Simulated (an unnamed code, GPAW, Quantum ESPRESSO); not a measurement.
## Bands by layer and vacuum level of monolayer TlF

How far below the vacuum do the levels of monolayer TlF lie, and where along the normal do they sit?

Main program and level: unnamed code, Quantum ESPRESSO 7.5 and GPAW 26.7.0; DFT, PBEsol, plane-wave PAW, default files, scalar-relativistic, in the first sound run; inputs show where later runs differ.

The database entry behind the starting cell is an old determination (1935), so it need not match the best structure at ambient conditions.

## Step 1: The starting structure

The structure is orthorhombic, space group Fmmm (No. 69). The conventional cell has a = 5.180 Å, b = 5.495 Å, c = 6.080 Å, α = 90.00°, β = 90.00°, γ = 90.00°. Tl has 2 F at 2.59 Å nearest. Nearest to F lie 2 Tl at 2.59 Å. Farther neighbours and most contacts between anions are not listed.

## Step 2: The crystal that the slab is cut from

The crystal itself, as given and without relaxation, is the reference for what the surface changes.

input.yaml reads:

```yaml
crystal:
  lattice:
    - [0.0, 2.7475, 3.04]
    - [2.59, 0.0, 3.04]
    - [2.59, 2.7475, 0.0]
  atoms:
    - { symbol: Tl, position: [0.0, 0.0, 0.0] }
    - { symbol: F, position: [0.5, 0.5, 0.5] }
kpoints:
  mp_grid: { grid: [8, 8, 8] }
scf:
  occupations: { method: fermi_dirac, width: 0.02 }
  n_extra_bands: 4
hamiltonian:
  xc: pbesol
  pseudopotentials: { kind: paw }
output:
  forces: true
  stress: true
```

The run is started by

```console
dft run input.yaml --threads 8 --pin off --max-ram 14336MiB --backend cpu --events-out ev --progress --plain --runs-dir out
```

Numbers of over 12 decimals in the logs are rounded to 6 here.

The program printed:

```text
scf.n_extra_bands = 4 over 10 filled bands (N_el = 20.0): the run solves 14 bands
Engine: dft, x86_64-unknown-linux-gnu
Pseudopotentials: kind: paw
Pseudopotential: Tl, paw, valence charge 13, recommended cutoff 420 eV (normal), Tl.paw
Pseudopotential: F, paw, valence charge 7, recommended cutoff 420 eV (normal), F.paw
Functional definition: PBEsol
  exchange = pbesol_x
  correlation = pbesol_c
Crystal: 2 atoms, lattice volume = 43.265 Å³
Basis set: ecut = 420 eV, 831 PW (Γ), exchange–correlation on 60×54×54 points (8 copies of the dense FFT grid, shifted against one another)
Bands: 14, of which v1, the nominal top of the filled ones, is band 10 counted from 1 (9 counted from 0)
Symmetry: 8 space group operations
Space group: Fmmm (ITA 69), of the structure as read, at distance tolerance 3.5e-5 Å
k-points: 95 of 512
Non-local potential: Tl, projectors of the file, l = 0: 2, l = 1: 2, l = 2: 2, l = 3: 1
Non-local potential: F, projectors of the file, l = 0: 2, l = 1: 2, l = 2: 1
PAW form: soft (Blöchl's): semilocal exchange-correlation on the pseudo side does not see the compensation charge
PAW frozen core: Tl, regenerated for the run's functional, and the local potential with it (the file was generated under x = pbe(κ = 0.804, μ = 0.219515), c = pbe(β = 0.066725))
PAW frozen core: F, regenerated for the run's functional, and the local potential with it (the file was generated under x = pbe(κ = 0.804, μ = 0.219515), c = pbe(β = 0.066725))
PAW one-centre angular grid: Tl, 590 points (default); XC on 64 Gauss nodes
PAW one-centre angular grid: F, 110 points (default); XC on 64 Gauss nodes
Initial density: superposition of atomic densities (neutral atoms: chi_scale 0, normalization atom), corrected by the library's trained network
Initial wavefunctions: pseudopotential atomic-orbital guess
Functional: x = pbesol(κ = 0.804, μ = 0.123457), c = pbesol(β = 0.046)
SCF iter   1: F=—  HF=-12096.494606 eV  |F-HF|=—  |Δ(HF+E_count)|=         —  Δρ=1.26e-2  dr2=5.00e-2  ethr=1.77e-3  ⟨swp⟩=6.0  Hψ=7174  notcnv=0
preconditioner: auto → none  [insulator: Δε(μ)=1.646 eV  Ē_g=15.164 eV  σ=0.020 eV  W_gap=1.00  n_scr=12 (ndim 8)  ℏωp=25.2 eV  f_vac=0.039  D(μ)=0.00/eV (n_scr^D=0)  ε∞_Penn≈3.8]
SCF iter   2: F=—  HF=-12096.489938 eV  |F-HF|=—  |Δ(HF+E_count)|=   4.67e-3  Δρ=1.07e-2  dr2=3.41e-2  ethr=2.50e-4  ⟨swp⟩=2.0  Hψ=3405  notcnv=0
SCF iter   3: F=—  HF=-12096.481319 eV  |F-HF|=—  |Δ(HF+E_count)|=   8.62e-3  Δρ=7.90e-4  dr2=1.40e-4  ethr=1.71e-4  ⟨swp⟩=2.0  Hψ=2346  notcnv=0
SCF iter   4: F=—  HF=-12096.481310 eV  |F-HF|=—  |Δ(HF+E_count)|=   8.74e-6  Δρ=2.74e-4  dr2=1.11e-5  ethr=7.01e-7  ⟨swp⟩=2.6  Hψ=2704  notcnv=0
SCF iter   5: F=—  HF=-12096.481313 eV  |F-HF|=—  |Δ(HF+E_count)|=   2.66e-6  Δρ=1.73e-5  dr2=1.68e-7  ethr=5.55e-8  ⟨swp⟩=2.5  Hψ=2269  notcnv=0
SCF iter   6: F=-12096.481313 eV  HF=-12096.481313 eV  |F-HF|=5.80e-9  |Δ(HF+E_count)|=   1.54e-8  Δρ=6.99e-6  dr2=8.76e-9  ethr=5.00e-10  ⟨swp⟩=4.0  Hψ=4272  notcnv=0
SCF 1 converged in 6 iterations: F = -12096.481313 eV  dr2 = 8.76e-9
  greatest PAW one-centre occupation: 0.970 electrons in one spin orbital (limit 2), on the Tl atom at site 0 (counted from 0), in its partial waves of l = 2
SCF converged after 6 iterations
Free energy (F): -12096.481313 eV
Harris-Foulkes:  -12096.481313 eV  (|F-HF|=5.80e-9)
Internal energy: -12096.481313 eV  (E = F + TS)
E sigma→0 (E₀):  -12096.481313 eV
Fermi energy:    6.444120 eV
--- Per-component energies (eV) ---
  E_band       = -50.004571
  E_kinetic    = 537.295521
  E_local      = -1543.718972  (includes V_loc(G=0)·N_el)
  E_nonlocal   = 393.850540
  E_hartree    = 570.929323
  E_xc         = -307.821530
  E_vxc        = -243.742590  (∫ρ·V_xc dr)
  E_paw        = -10208.617716  (= ΣΔE_a)
  E_vpaw       = -335.550387  (= ΣTr[D̂ρ^β])
  E_aug_tail   = 0.002047  (compensation charges beyond the density's cutoff)
  E_ewald      = -1538.481234
  E_core_change = 0.080708  (= ΣΔE_core)
  E_smearing   = -0.000000  (= −TS)
  E_closure    = 0.000000  (closes the sum)
  Σ components = -12096.481313   (vs F -12096.481313, Δ=0.00e0)
--- Forces (eV/Å), atoms counted from 1 ---
  atom   1  Tl     0.00000000     0.00000000     0.00000000
  atom   2  F      0.00000000    -0.00000000    -0.00000000
  max |Σ_I F_I| component: 4.26e-29 eV/Å
--- Stress (GPa, compression-positive) ---
        3.987407      -0.000000       0.000000
       -0.000000       0.316659       0.000000
        0.000000       0.000000      -2.192822
  P = ⅓ Tr σ = 0.7037 GPa (7.037 kbar)
```

The job ended after 2.4 s (8 threads of AMD EPYC 7B13 (Zen 3), shared host; peak memory 0.45 GiB; 4.6 s of CPU time).

The column dr2 measures how far the density is from self-consistency, as an energy; F and HF (Harris–Foulkes) agree once it is small.

Numbers from this step:

```yaml
free_energy: -12096.4813 eV
fermi_energy: 6.444 eV
gap_by_band_count: 1.810 eV
symmetry_operations: 8
pressure: 0.7037 GPa
```

The run ends at a pressure of 0.70 GPa.

## Step 3: Relaxation

Levels and vacuum steps follow bond lengths, so the atoms are relaxed first. A dispersion term is on.

The cell differs from the one that the last finished run ended in (a 4.098 → 3.776 Å, b 3.994 → 3.776 Å, c 3.776 → 15.000 Å, α 63.6 → 90.0°, β 60.8 → 90.0°, γ 55.6 → 93.4°).

input.yaml reads:

```yaml
crystal:
  lattice:
    - [3.775825241, 0.0, 0.0]
    - [-0.222641726, 3.769255485, 0.0]
    - [0.0, 0.0, 15.0]
  atoms:
    - { symbol: Tl, position: [0.5, 0.5, 0.5] }
    - { symbol: F, position: [0.0, 0.0, 0.5] }
kpoints:
  mp_grid: { grid: [6, 6, 1] }
scf:
  occupations: { method: fermi_dirac, width: 0.02 }
  n_extra_bands: 8
hamiltonian:
  xc: pbesol
  pseudopotentials: { kind: paw }
  dispersion: d3bj
output:
  forces: true
  write_potential: true
  volumetric_format: []
relax:
  f_tol: 0.03
  max_steps: 45
```

The program printed:

```text
[...]
Crystal: 2 atoms, lattice volume = 213.481 Å³
Basis set: ecut = 420 eV, 4215 PW (Γ), exchange–correlation on 54×54×216 points (8 copies of the dense FFT grid, shifted against one another)
Bands: 18, of which v1, the nominal top of the filled ones, is band 10 counted from 1 (9 counted from 0)
Symmetry: 8 space group operations
[...]
k-points: 13 of 36
[...]
SCF iter   1: F=—  HF=-12096.352326 eV  |F-HF|=—  |Δ(HF+E_count)|=         —  Δρ=5.47e-3  dr2=4.72e-2  ethr=1.77e-3  ⟨swp⟩=6.3  Hψ=1205  notcnv=0
[...]
SCF iter   6: F=-12096.341687 eV  HF=-12096.341686 eV  |F-HF|=1.04e-8  |Δ(HF+E_count)|=   4.19e-8  Δρ=2.68e-6  dr2=8.64e-9  ethr=5.00e-10  ⟨swp⟩=8.1  Hψ=1146  notcnv=0
SCF 1 converged in 6 iterations: F = -12096.341687 eV  dr2 = 8.64e-9
[...]
relax step   1: F+E_penalty+E_count = -12096.34168651 eV  Δ(F+E_penalty+E_count) = +0.000e0 eV  max|allowed force component| = 3.205e-30 eV/Å  Δτ_max = 0.0000 Å  (6 SCF iters, accepted)
NSCF: frozen V_eff on 13 k-points
the band table was solved once a step of the walk had ended and its energy, with any forces and stress, was formed, with the checks that follow a solve (1975 applications of the Hamiltonian). They found nothing against the state; the energy, forces and stress were not computed again (output.eigenvalues in the input reference)
WARN: The output density's exchange-correlation potential varies sharply where the density is thin. Do not read a vacuum level from v_tot or v_xc, or from such a field of the output density. On a cell that repeats whose density bears no net charge and no dipole along the vacuum's axis use v_es (v_loc + v_h of the components); under efield.dipole_correction with no amplitude use v_es + v_field, which holds any externa [...]
SCF converged after 6 iterations
Free energy (F): -12096.341687 eV
[...]
Internal energy: -12096.341687 eV  (E = F + TS)
E sigma→0 (E₀):  -12096.341687 eV
Fermi energy:    -1.449624 eV
[...]
--- Band table (eV; the first three rows and the last of 13) ---
  k-point 0: bands = [... 6 lower, -6.9771, -5.5376, -5.2830, -5.2401, -0.0570, 1.7981, 2.9160, 3.0478, ... 4 higher]
  k-point 1: bands = [... 6 lower, -7.3443, -5.2595, -5.1624, -4.7884, 0.0893, 2.0725, 3.1671, 3.2568, ... 4 higher]
  k-point 2: bands = [... 6 lower, -7.7521, -5.0054, -4.9759, -3.6387, 0.4602, 1.3885, 3.0332, 3.8348, ... 4 higher]
  k-point 12: bands = [... 6 lower, -6.1651, -6.0512, -5.3153, -4.9246, 2.1668, 2.1771, 2.8321, 5.7105, ... 4 higher]
--- Relaxed structure (1 steps of the walk, 1 accepted, 0 SCFs on fresh bases) ---
  F+E_penalty+E_count = -12096.34168651 eV   max|allowed force component| = 3.205e-30 eV/Å
  atoms:
    - { symbol: Tl, position: [0.5, 0.5, 0.5] }
    - { symbol: F, position: [0.0, 0.0, 0.5] }
```

Elapsed: 1 s, on 8 threads; peak memory 0.59 GiB; 4.7 s of CPU time.

The forces vanish from the start, and no atom moves.

This step gave:

```yaml
free_energy: -12096.3417 eV
fermi_energy: -1.450 eV
gap_on_the_k_mesh: 2.799 eV
ionisation_potential_upper_face: 4.946 eV
upper_vacuum_level_less_the_lowest_empty_level_kohn_sham_affinity: 2.147 eV
ionisation_potential_lower_face: 4.946 eV
```

## Step 4: Bands by layer

The main run: bands along the zone's path, the projected DOS and the planar potential.

input.yaml reads:

```yaml
crystal:
  lattice:
    - [3.7758252409, 0.0, 0.0]
    - [-0.222641726, 3.7692554851, 0.0]
    - [0.0, 0.0, 15.0]
  atoms:
    - { symbol: Tl, position: [0.5, 0.5, 0.5] }
    - { symbol: F, position: [0.0, 0.0, 0.5] }
kpoints:
  mp_grid: { grid: [8, 8, 1] }
scf:
  occupations: { method: fermi_dirac, width: 0.02 }
  n_extra_bands: 8
hamiltonian:
  xc: pbesol
  pseudopotentials: { kind: paw }
output:
  forces: true
  write_potential: true
  volumetric_format: []
  efg: { contact_densities: true }
  dos:
    projected: true
    de: 0.05
    e_range: [-30, 12]
    method: { smearing: { sigma: 0.12, scheme: gaussian } }
  eigenstates:
    kpoints:
      - [0.5, 0.0, 0.0]
      - [0.45833333, 0.0, 0.0]
      - [0.41666667, 0.0, 0.0]
      - [0.375, 0.0, 0.0]
      - [0.33333333, 0.0, 0.0]
      - [0.29166667, 0.0, 0.0]
      # [... 40 more points ...]
      - [0.05555556, 0.05555556, 0.0]
      - [0.02777778, 0.02777778, 0.0]
    e_range: [-8.0, 6.0]
    unfold:
      supercell_matrix: [[1, 0, 0], [0, 1, 0], [0, 0, 1]]
      layers: { axis: 3, edges: [0.233333, 0.46, 0.5339, 0.534, 0.766667] }
```

The program printed:

```text
[...]
Tl: output.efg is read without spin–orbit coupling, which moves field gradients at and beside such atoms by some per cent and up to a factor of two; PAW files take it under magnetization.noncollinear and magnetization.spin_orbit
[...]
Crystal: 2 atoms, lattice volume = 213.481 Å³
Basis set: ecut = 420 eV, 4215 PW (Γ), exchange–correlation on 54×54×216 points (8 copies of the dense FFT grid, shifted against one another)
Bands: 18, of which v1, the nominal top of the filled ones, is band 10 counted from 1 (9 counted from 0)
Symmetry: 8 space group operations
[...]
k-points: 21 of 64
[...]
SCF iter   1: F=—  HF=-12096.240168 eV  |F-HF|=—  |Δ(HF+E_count)|=         —  Δρ=5.50e-3  dr2=4.76e-2  ethr=1.77e-3  ⟨swp⟩=6.3  Hψ=2003  notcnv=0
[...]
SCF iter   6: F=-12096.229491 eV  HF=-12096.229491 eV  |F-HF|=1.15e-8  |Δ(HF+E_count)|=   3.02e-8  Δρ=2.70e-6  dr2=8.49e-9  ethr=5.00e-10  ⟨swp⟩=13.7  Hψ=2664  notcnv=0
SCF 1 converged in 6 iterations: F = -12096.229491 eV  dr2 = 8.49e-9
[...]
SCF converged after 6 iterations
Free energy (F): -12096.229491 eV
[...]
Internal energy: -12096.229491 eV  (E = F + TS)
E sigma→0 (E₀):  -12096.229491 eV
Fermi energy:    -1.450776 eV
[...]
--- PAW observables at the nuclei: V_zz in 10²¹ V/m², potentials from the cell's mean, atoms counted from 1 ---
  atom   1  Tl V_zz =   +27.503367   η = 0.5402   by run symmetry: allowed
            electrostatic potential = -17119.988678 V   contact ρ = 15264877.912585 e/Å³
  atom   2  F  V_zz =    -1.708833   η = 0.0823   by run symmetry: allowed
            electrostatic potential = -730.071109 V   contact ρ = 3111.485262 e/Å³
--- Band table (eV; the first three rows and the last of 21) ---
  k-point 0: bands = [... 6 lower, -6.9774, -5.5386, -5.2840, -5.2410, -0.0573, 1.7980, 2.9158, 3.0477, ... 4 higher]
  k-point 1: bands = [... 6 lower, -7.2178, -5.3338, -5.1955, -5.0166, 0.0260, 1.9550, 3.0581, 3.1859, ... 4 higher]
  k-point 2: bands = [... 6 lower, -7.5786, -5.1151, -5.0851, -4.2372, 0.2582, 2.2547, 2.7631, 3.4659, ... 4 higher]
  k-point 20: bands = [... 6 lower, -6.1660, -6.0521, -5.3156, -4.9255, 2.1663, 2.1770, 2.8315, 5.7102, ... 4 higher]
```

It took 2.1 s on 8 threads; peak memory 0.72 GiB.

This step gave:

| Property | Result |
| --- | --- |
| free energy | -12096.2295 eV |
| Fermi energy | -1.451 eV |
| gap on the k-mesh | 2.800 eV |
| zero of energy | valence-band maximum |
| share of occupied states in no projected shell | 0.0021 of the occupied states in the window |
| ionisation potential, upper face | 4.947 eV |
| ionisation potential, lower face | 4.947 eV |

A(k,E), total over k along the path and E. Zero: valence-band maximum.

Ten even steps from '_' (0.01 eV⁻¹) to '@' (4.25 eV⁻¹), each cell a mean:
```
______::--..______..------..____::++##****##**--------..____
______::__::--------..____::--++++::....----..________::----
____::____________________..--..__________..--..____________
--++--__________________--::__________________::--..________
--....------::::::----::__________________________::----::::
____________......______________________________________....
____________________________________________________________
____________________________________________________________
____________________________________________________________
____________________________________________________________
----________________________________________________________
____--__________________....________________------::________
______--..____________----::--::__________--______..::______
====::..--::______::--..__....--==::..::==::......__..::____
----++**##@@@@%%%%**==--------::--++++++::::::::--++**%%@@%%
____________::--------------::..__..::..::--------::......--
____________________________..--++****++--..________________
____________::::::..______..::--..______::::____________..::
______..----......::--------..____________..------------::..
------::________________________________________....________
____________________________________________________________
____________________________________________________________
```
Columns: k along the path (Å⁻¹) from 0 to 3.19 (not evenly spaced); rows upwards: E (eV) from -6.29 to 5.38.

A(k,E), top over k along the path and E. Zero: valence-band maximum.

Ten even steps from '0' (0.00 eV⁻¹) to '9' (1.05 eV⁻¹), each cell a mean:
```
000231000134420137997864433100
000202333210024784226510000233
003000000000026300000263000000
796100000001551000000004620000
422565444565100000000000146554
000001222100000000000000000112
000000000000000000000000000000
000000000000000000000000000000
000000000000000000000000000000
000000000000000000000000000000
110000000000000000000000000000
001000000000000000000011110000
000100000001111100000200001000
111010000010001231113111000100
122334444332222124542112233444
000000011111110000100111000001
000000000000000122221000000000
000000232100001210001100000013
000123211233321000000022223321
222200000000000000000000000000
000000000000000000000000000000
000000000000000000000000000000
```
Columns: k along the path (Å⁻¹) from 0 to 3.19 (not evenly spaced); rows upwards: E (eV) from -6.29 to 5.38.

A(k,E), middle over k along the path and E. Zero: valence-band maximum.

Ten even steps from '_' (0.01 eV⁻¹) to '@' (3.35 eV⁻¹), each cell a mean:
```
________________________..______..::::::--==--....__________
______..__________________....::..__________________________
____..______________________________________________________
__....______________________________________________________
::__________________________________________________________
____________________________________________________________
____________________________________________________________
____________________________________________________________
____________________________________________________________
____________________________________________________________
----________________________________________________________
____--__________________....________________------::________
______--..__________..----::--::__________::______..::______
++==::..--::______::--..____..::--....::==......____..--____
::--++**##%%@@####++----::::::::::======::..::::--==**%%@@%%
__________..::----========--::..__..::..::--------::......--
____________________________..--++##****--..________________
____________......__________::--..______::::______________..
______..::::..____..::::::::..____________..::::::::::::..__
::::::..____________________________________________________
____________________________________________________________
____________________________________________________________
```
Columns: k along the path (Å⁻¹) from 0 to 3.19 (not evenly spaced); rows upwards: E (eV) from -6.29 to 5.38.

(Part 1 of 6 ends here.)

[Logs are printed without paths, hosts, clocks, repeated set-up lines and the standing remarks that a program may print on its own settings, such as how far it seeks lower states.]

[Hosts, paths, dates, database ids (printed as entryN), source tags and the programs' standing remarks are cut or masked in the printed files.]

[Maps of the electrostatic potential energy from the unnamed code leave out the sawtooth potential of an applied field or a dipole correction, so their vacuum need not be flat; work functions include it.]
